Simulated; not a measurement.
# ZrO2 (P4_2/nmc): a band-gap study from PBE to G0W0 at the band limit

The study climbs from cheap functionals to G0W0 on ZrO2 (P4_2/nmc) and then asks what each convergence step is worth.

Program: an electronic-structure code. Level of theory: density functionals, hybrids, G0W0, plane waves, PAW. Results are calculated unless marked as measured.

Report form: the programs' logs are mostly left out.

## (1) The structure

The structure is tetragonal, space group P4_2/nmc (No. 137). Conventional cell: a = 3.596 Å, b = 3.596 Å, c = 5.177 Å, α = 90.00°, β = 90.00°, γ = 90.00°. Zr has 8 O at 2.08 to 2.37 Å nearest. Nearest to O lie 4 Zr at 2.08 to 2.37 Å. Farther neighbours and most contacts between anions are not listed.

The cell and positions come from the Crystallography Open Database and are kept as given unless a step says otherwise. This is not the form that ZrO2 usually takes at ambient conditions.

## (2) PBE bands

The cheap functional maps the bands first; the places of the edges decide which points the dearer methods must see.

This step: DFT, PBE, plane waves, PAW; PAW set soft_1.

Input file input.yaml:

```yaml
crystal:
  lattice:
    - [3.5961, 0.0, 0.0]
    - [0.0, 3.5961, 0.0]
    - [0.0, 0.0, 5.177]
  atoms:
    - { symbol: Zr, position: [0.0, 0.0, 0.0] }
    - { symbol: Zr, position: [0.5, 0.5, 0.5] }
    - { symbol: O, position: [0.0, 0.5, 0.203] }
    - { symbol: O, position: [0.0, 0.5, 0.703] }
    - { symbol: O, position: [0.5, 0.0, 0.297] }
    - { symbol: O, position: [0.5, 0.0, 0.797] }
kpoints:
  mp_grid: { grid: [6, 6, 4] }
  band_path:
    path:
      - [[0.0, 0.0, 0.0], [0.0, 0.5, 0.0], [0.5, 0.5, 0.0], [0.0, 0.0, 0.0], [0.0, 0.0, 0.5], [0.0, 0.5, 0.5], [0.5, 0.5, 0.5], [0.0, 0.0, 0.5]]
      - [[0.0, 0.5, 0.0], [0.0, 0.5, 0.5]]
      - [[0.5, 0.5, 0.0], [0.5, 0.5, 0.5]]
    npoints: 10
hamiltonian:
  xc: pbe
  pseudopotentials: { kind: paw, paw: { folder: soft_1 } }
scf:
  occupations: { method: fermi_dirac, width: 0.02 }
  n_extra_bands: 6
output:
  eigenvalues: true
  write_density: true
  write_potential: true
  elf: true
  volumetric_format: npy
```

Started as:

```console
> dft run input.yaml --threads 4 --pin off --max-ram 138240MiB --backend cuda --events-out ev --progress --plain --runs-dir out --devices 1 --max-vram 26GiB
```

The job ended after 3.4 s (1 × NVIDIA H100 80GB HBM3 (shared by 3 runs) with 4 threads of AMD EPYC 7R13 (Zen 3), shared host; peak memory 0.92 GiB).

This step gave:

```yaml
filled_bands: 24
gap: 4.019 eV
valence_top_at: k = (0.200, 0.200, 0.000)
conduction_bottom_at: Γ
least_direct_gap: 4.135 eV
```

The gap is indirect, with the least direct gap 0.12 eV higher.

Electronic bands along the path, in eV, zero at the top of the highest nominally filled band:

```tsv
point	band 21	band 22	band 23	band 24	band 25	band 26	band 27	band 28
Γ	-0.54	-0.12	-0.12	-0.12	4.02	4.54	5.13	5.27
halfway	-1.04	-0.71	-0.21	-0.03	4.71	4.81	4.83	5.33
X	-1.44	-1.44	-0.11	-0.11	4.44	4.44	5.38	5.38
halfway	-0.71	-0.71	-0.32	-0.32	4.89	4.89	5.19	5.19
M	-0.86	-0.86	-0.29	-0.29	5.13	5.13	5.33	5.33
halfway	-0.97	-0.23	-0.20	-0.01	4.82	5.08	5.14	5.19
Γ	-0.54	-0.12	-0.12	-0.12	4.02	4.54	5.13	5.27
halfway	-0.82	-0.82	-0.07	-0.07	4.18	4.77	5.05	5.20
Z	-0.50	-0.50	-0.03	-0.03	4.59	4.59	5.16	5.16
halfway	-1.24	-0.85	-0.75	-0.43	4.55	4.81	5.01	5.20
R	-1.28	-1.28	-0.90	-0.90	4.56	4.56	4.82	4.82
halfway	-0.98	-0.98	-0.75	-0.75	4.92	4.92	5.16	5.16
A	-1.39	-1.39	-0.04	-0.04	5.17	5.17	5.58	5.58
halfway	-1.32	-1.32	-0.44	-0.44	4.73	4.73	5.34	5.34
Z	-0.50	-0.50	-0.03	-0.03	4.59	4.59	5.16	5.16
jump to X	-1.44	-1.44	-0.11	-0.11	4.44	4.44	5.38	5.38
halfway	-1.64	-1.64	-0.48	-0.48	4.51	4.51	5.10	5.10
R	-1.28	-1.28	-0.90	-0.90	4.56	4.56	4.82	4.82
jump to M	-0.86	-0.86	-0.29	-0.29	5.13	5.13	5.33	5.33
halfway	-1.16	-1.16	-0.13	-0.13	5.15	5.15	5.46	5.46
A	-1.39	-1.39	-0.04	-0.04	5.17	5.17	5.58	5.58
```

Valence density in the ac plane at fractional y = 0.000, with atoms of Zr and O within 0.2 Å of it. It is the smooth field of the valence electrons, not physical close to the nuclei.

Values in e/Å³, 20 rows by 14 columns, each cell a mean:
```
4.1 4.0 3.0 1.3 0.6 0.6 0.7 0.8 0.7 0.5 0.7 1.7 3.3 4.1
3.6 3.1 2.0 1.0 0.8 1.2 2.0 2.4 1.9 1.1 0.7 1.2 2.2 3.2
1.8 1.5 0.9 0.7 1.0 2.4 4.5 5.6 4.1 2.0 0.9 0.7 1.0 1.6
0.5 0.4 0.3 0.5 1.2 3.3 6.5 8.1 5.9 2.7 0.9 0.4 0.3 0.4
0.1 0.1 0.2 0.4 1.0 2.7 5.4 6.8 4.9 2.2 0.8 0.3 0.2 0.1
0.1 0.1 0.1 0.2 0.6 1.4 2.8 3.5 2.5 1.2 0.5 0.2 0.1 0.1
0.0 0.1 0.1 0.1 0.3 0.6 1.0 1.1 0.9 0.5 0.2 0.1 0.1 0.0
0.0 0.0 0.0 0.1 0.1 0.2 0.3 0.4 0.3 0.2 0.1 0.1 0.0 0.0
0.0 0.0 0.0 0.1 0.1 0.1 0.2 0.2 0.2 0.1 0.1 0.1 0.0 0.0
0.0 0.0 0.0 0.1 0.1 0.2 0.2 0.3 0.2 0.2 0.1 0.1 0.0 0.0
0.0 0.0 0.1 0.1 0.2 0.4 0.7 0.8 0.6 0.4 0.2 0.1 0.0 0.0
0.0 0.0 0.1 0.2 0.5 1.1 1.9 2.4 1.8 0.9 0.4 0.1 0.1 0.0
0.0 0.1 0.1 0.3 0.8 2.2 4.4 5.5 3.9 1.8 0.6 0.2 0.1 0.1
0.1 0.1 0.1 0.3 1.1 3.1 6.5 8.1 5.8 2.6 0.8 0.3 0.1 0.1
0.1 0.1 0.2 0.4 1.0 2.7 5.4 6.8 4.8 2.2 0.7 0.3 0.2 0.1
0.3 0.3 0.3 0.3 0.7 1.5 2.8 3.5 2.5 1.3 0.5 0.3 0.3 0.3
1.3 1.1 0.7 0.4 0.4 0.6 1.0 1.1 0.9 0.6 0.4 0.4 0.8 1.2
3.3 2.9 1.8 0.8 0.3 0.3 0.3 0.4 0.3 0.3 0.4 1.0 2.0 3.0
4.1 4.0 2.9 1.2 0.4 0.2 0.2 0.2 0.2 0.2 0.5 1.6 3.2 4.1
3.7 4.1 3.4 1.5 0.5 0.3 0.3 0.3 0.3 0.3 0.6 1.9 3.7 4.1
```
Columns run along a (3.6 Å), rows up along c (5.2 Å). Atoms in or near the plane, at fractional coordinates: Zr at (0.00, 0.00), O at (0.50, 0.30), O at (0.50, 0.80).

ELF in the ac plane at fractional y = 0.000, with atoms of Zr and O within 0.2 Å of it. It is the smooth field of the valence electrons, not physical close to the nuclei.

Ten even steps from '_' (0.01) to '@' (0.82), each cell a mean:
```
==##@@**::++##%%##==--##%%**
%%@@##====%%@@@@@@%%==++%%@@
%%##==--##@@%%##@@@@**--++%%
--::..==@@@@**--##@@%%--..::
____..++@@@@##**%%@@%%--____
____..==%%@@@@@@@@@@##--____
______::++%%@@@@@@##++..____
________::--======--..______
__________........__________
________..::::::::::..______
______--++##%%%%%%##++::____
____..++%%@@@@@@@@@@##==..__
____::**@@@@%%##%%@@%%++::__
____::**@@@@**--##@@@@++..__
____..++@@@@##**%%@@%%==..__
::....::##@@@@@@@@@@**::..::
####==::--##@@@@@@##::::++##
@@@@@@==..::======::..**@@@@
++%%@@##..__......__::%%@@##
..++@@##::..::::::..--%%@@==
```
Columns run along a (3.6 Å), rows up along c (5.2 Å). Atoms in or near the plane, at fractional coordinates: Zr at (0.00, 0.00), O at (0.50, 0.30), O at (0.50, 0.80).

## (3) PBE+SOC

The many-body steps leave out spin-orbit coupling, so its effect is taken from a two-component run, with twice the bands.

This step: DFT, PBE with spin-orbit coupling, plane waves, PAW; PAW set soft_1.

input.yaml, the sections that differ from step 2:

```yaml
kpoints:
  mp_grid: { grid: [6, 6, 4] }
  band_path:
    path:
      - [0.0, 0.0, 0.0]
      - [0.0, 0.5, 0.0]
      - [0.5, 0.5, 0.0]
      - [0.0, 0.0, 0.5]
      - [0.0, 0.5, 0.5]
      - [0.5, 0.5, 0.5]
      - [0.2, 0.2, 0.0]
    npoints: 1
hamiltonian:
  xc: pbe
  pseudopotentials: { kind: paw_fr, paw: { folder: soft_1 } }
scf:
  occupations: { method: fixed }
  n_extra_bands: 12
magnetization:
  noncollinear: true
  spin_orbit: true
# crystal, output: as in step 2
```

Elapsed: 11 s, on 1 × NVIDIA H100 80GB HBM3 (shared by 3 runs) with 4 threads; peak memory 0.96 GiB; 18 s of CPU time.

This step gave:

| Item | Value |
| --- | --- |
| gap | 4.018 eV |
| valence top at | k = (0.200, 0.200, 0.000) |
| conduction bottom at | Γ |
| least direct gap | 4.120 eV |

The gap is that of PBE.

## (4) HSE06

The screened hybrid is the usual rung above semilocal functionals: a quarter of exact exchange, cut off beyond a few ångström.

This step: DFT, HSE06, plane waves, PAW; PAW set soft_1.

Edit input.yaml of step 3 so:

```diff
@@ -13,3 +13,3 @@
 kpoints:
-  mp_grid: { grid: [6, 6, 4] }
+  mp_grid: { grid: [4, 4, 4] }
   band_path:
@@ -25,15 +25,8 @@
 hamiltonian:
-  xc: pbe
-  pseudopotentials: { kind: paw_fr, paw: { folder: soft_1 } }
+  xc: hse06
+  pseudopotentials: { kind: paw, paw: { folder: soft_1 } }
 scf:
   occupations: { method: fixed }
-  n_extra_bands: 12
-magnetization:
-  noncollinear: true
-  spin_orbit: true
+  n_extra_bands: 6
 output:
   eigenvalues: true
-  write_density: true
-  write_potential: true
-  elf: true
-  volumetric_format: npy
```

Run time: 11 s. Hardware: 1 × NVIDIA H100 80GB HBM3 (shared by 3 runs) with 4 threads; peak memory 1.3 GiB.

Numbers from this step:

| Property | Result |
| --- | --- |
| gap | 5.681 eV |
| valence top at | Z |
| conduction bottom at | Γ |
| least direct gap | 5.775 eV |

The gap stands +1.66 eV against PBE, and the valence top moves to (0.000, 0.000, 0.500).

## (5) HSE06+SOC

This step: DFT, HSE06 with spin-orbit coupling, plane waves, PAW; PAW set soft_1.

Edit input.yaml of step 4 so:

```diff
@@ -26,6 +26,9 @@
   xc: hse06
-  pseudopotentials: { kind: paw, paw: { folder: soft_1 } }
+  pseudopotentials: { kind: paw_fr, paw: { folder: soft_1 } }
 scf:
   occupations: { method: fixed }
-  n_extra_bands: 6
+  n_extra_bands: 12
+magnetization:
+  noncollinear: true
+  spin_orbit: true
 output:
```

The job ended after 38 s (1 × NVIDIA H100 80GB HBM3 (shared by 3 runs) with 4 threads; peak memory 1.8 GiB).

This step gave:

* gap: 5.680 eV
* valence top at: k = (0.200, 0.200, 0.000)
* conduction bottom at: Γ
* least direct gap: 5.767 eV

The gap is that of HSE06.

## (6) G0W0, 6×6×4 mesh, 175 empty bands, screening to 110 eV, hard PAW files

Now the one-shot GW correction: screening in the RPA, then the self-energy of the levels asked for. This step takes hard PAW files.

This step: G0W0 on PBE, plane waves, PAW.

Input file input.yaml:

```yaml
crystal:
  lattice:
    - [3.5961, 0.0, 0.0]
    - [0.0, 3.5961, 0.0]
    - [0.0, 0.0, 5.177]
  atoms:
    - { symbol: Zr, position: [0.0, 0.0, 0.0] }
    - { symbol: Zr, position: [0.5, 0.5, 0.5] }
    - { symbol: O, position: [0.0, 0.5, 0.203] }
    - { symbol: O, position: [0.0, 0.5, 0.703] }
    - { symbol: O, position: [0.5, 0.0, 0.297] }
    - { symbol: O, position: [0.5, 0.0, 0.797] }
kpoints:
  mp_grid: { grid: [6, 6, 4] }
hamiltonian:
  xc: pbe
  pseudopotentials: { kind: paw, source: dft }
scf:
  occupations: { method: fixed }
gw:
  n_empty_bands: 175
  ecut_chi: 110.0
  qp_bands: [v2, c2]
  qp_kpoints: band_edges
  screening: { model: contour_deformation }
```

It took 40 s on 1 × NVIDIA H100 80GB HBM3 (shared by 3 runs) with 4 threads; peak memory 1.7 GiB; 72 s of CPU time.

This step gave:

```
bands summed                                 : 199
RPA ε∞ on this mesh (eigenvalues)            : 4.965, 5.553, 5.553
plane waves in the screening matrix          : 173
G0W0 gap on the mesh                         : 5.457 eV
k of the valence top                         : -0.5, -0.5, -0.5
k of the conduction bottom                   : 0, 0, 0
starting gap on the mesh                     : 4.027 eV
least direct G0W0 gap on the computed points : 5.570 eV
```

The gap on the mesh goes from 4.03 eV to 5.46 eV, a correction of +1.43 eV, though a band edge has moved to another state.

## (7) G0W0, 6×6×4 mesh, 398 empty bands, screening to 190 eV, hard PAW files

Bands and screening cutoff are moved together, since each hides the error of the other.

Edit input.yaml of step 6 so:

```diff
@@ -20,4 +20,4 @@
 gw:
-  n_empty_bands: 175
-  ecut_chi: 110.0
+  n_empty_bands: 398
+  ecut_chi: 190.0
   qp_bands: [v2, c2]
```

Wall time 85 s (1 × NVIDIA H100 80GB HBM3 (shared by 3 runs) with 4 threads); peak memory 2.7 GiB; 2.7 min of CPU time.

This step gave:

```
bands summed                                 : 422
RPA ε∞ on this mesh (eigenvalues)            : 4.936, 5.493, 5.493
plane waves in the screening matrix          : 379
G0W0 gap on the mesh                         : 5.592 eV
k of the valence top                         : 0.1667, 0.1667, 0
k of the conduction bottom                   : 0, 0, 0
starting gap on the mesh                     : 4.027 eV
least direct G0W0 gap on the computed points : 5.702 eV
```

Against the run with 6×6×4 mesh, 175 empty bands, screening to 110 eV, hard PAW files, the gap moves by +0.14 eV.

## (8) G0W0, 6×6×4 mesh, 674 empty bands, screening to 270 eV, hard PAW files

Edit input.yaml of step 7 so:

```diff
@@ -20,4 +20,4 @@
 gw:
-  n_empty_bands: 398
-  ecut_chi: 190.0
+  n_empty_bands: 674
+  ecut_chi: 270.0
   qp_bands: [v2, c2]
```

Run time: 2.5 min. Hardware: 1 × NVIDIA H100 80GB HBM3 (shared by 3 runs) with 4 threads; peak memory 4.5 GiB; 5.1 min of CPU time.

This step gave:

| Quantity | Value |
| --- | --- |
| bands summed | 698 |
| RPA ε∞ on this mesh (eigenvalues) | 4.925, 5.486, 5.486 |
| plane waves in the screening matrix | 673 |
| G0W0 gap on the mesh | 5.683 eV |
| k of the valence top | 0.1667, 0.1667, 0 |
| k of the conduction bottom | 0, 0, 0 |
| starting gap on the mesh | 4.027 eV |
| least direct G0W0 gap on the computed points | 5.791 eV |

Against the run with 6×6×4 mesh, 398 empty bands, screening to 190 eV, hard PAW files, the gap moves by +0.09 eV.

## (9) G0W0, 6×6×4 mesh, 1126 empty bands, screening to 380 eV, hard PAW files

Edit input.yaml of step 8 so:

```diff
@@ -20,4 +20,4 @@
 gw:
-  n_empty_bands: 674
-  ecut_chi: 270.0
+  n_empty_bands: 1126
+  ecut_chi: 380
   qp_bands: [v2, c2]
```

The job ended after 6.4 min (1 × NVIDIA H100 80GB HBM3 (shared by 3 runs) with 4 threads; peak memory 9.2 GiB; 13 min of CPU time).

This step gave:

* bands summed: 1150
* RPA ε∞ on this mesh (eigenvalues): 4.922, 5.482, 5.482
* plane waves in the screening matrix: 1109
* q-points in the mesh: 144
* G0W0 gap on the mesh: 5.752 eV
* k of the valence top: 0.1667, 0.1667, 0
* k of the conduction bottom: 0, 0, 0
* starting gap on the mesh: 4.027 eV
* Z at the valence top: 0.7523
* Z at the conduction bottom: 0.8023
* least direct G0W0 gap on the computed points: 5.853 eV

Against the run with 6×6×4 mesh, 674 empty bands, screening to 270 eV, hard PAW files, the gap moves by +0.07 eV.

Limits: finite bands, cutoff and mesh; no spin-orbit coupling. v1 is the top filled band, c1 the lowest empty one. Levels before and after the correction, in eV, zero at the valence-band top of each column:

```tsv
	conduction bottom	valence top
Kohn-Sham	4.03	0.00
G0W0	5.75	0.00
```

```tsv
	level	occupation	energy (eV)
Kohn-Sham	Γ v2	2	-0.104
Kohn-Sham	Γ v1	2	-0.102
Kohn-Sham	Γ c1	0	4.027
Kohn-Sham	Γ c2	0	4.551
Kohn-Sham	(0.167 0.167 0) v2	2	-0.121
Kohn-Sham	(0.167 0.167 0) v1	2	0.000
Kohn-Sham	(0.167 0.167 0) c1	0	4.660
Kohn-Sham	(0.167 0.167 0) c2	0	4.900
G0W0	Γ v2	2	-0.102
G0W0	Γ v1	2	-0.106
G0W0	Γ c1	0	5.752
G0W0	Γ c2	0	6.167
G0W0	(0.167 0.167 0) v2	2	-0.123
G0W0	(0.167 0.167 0) v1	2	0.000
G0W0	(0.167 0.167 0) c1	0	6.399
G0W0	(0.167 0.167 0) c2	0	6.567
```

(Part 1 of 2 ends here.)

[Paths, hosts, dates, memory and timing lines, banners, echoed tables and standing remarks are left out of the program output.]

[Logs are printed without paths, hosts, clocks, repeated set-up lines and the standing remarks that a program may print on its own settings, such as how far it seeks lower states.]

[Runs of the session that timed out or met a known fault of the program may be left out.]

[Cells called generated may have been cut or substituted from an entry of the Crystallography Open Database or the Materials Project.]

[Hosts, paths, dates, database ids (printed as entryN), source tags and the programs' standing remarks are cut or masked in the printed files.]
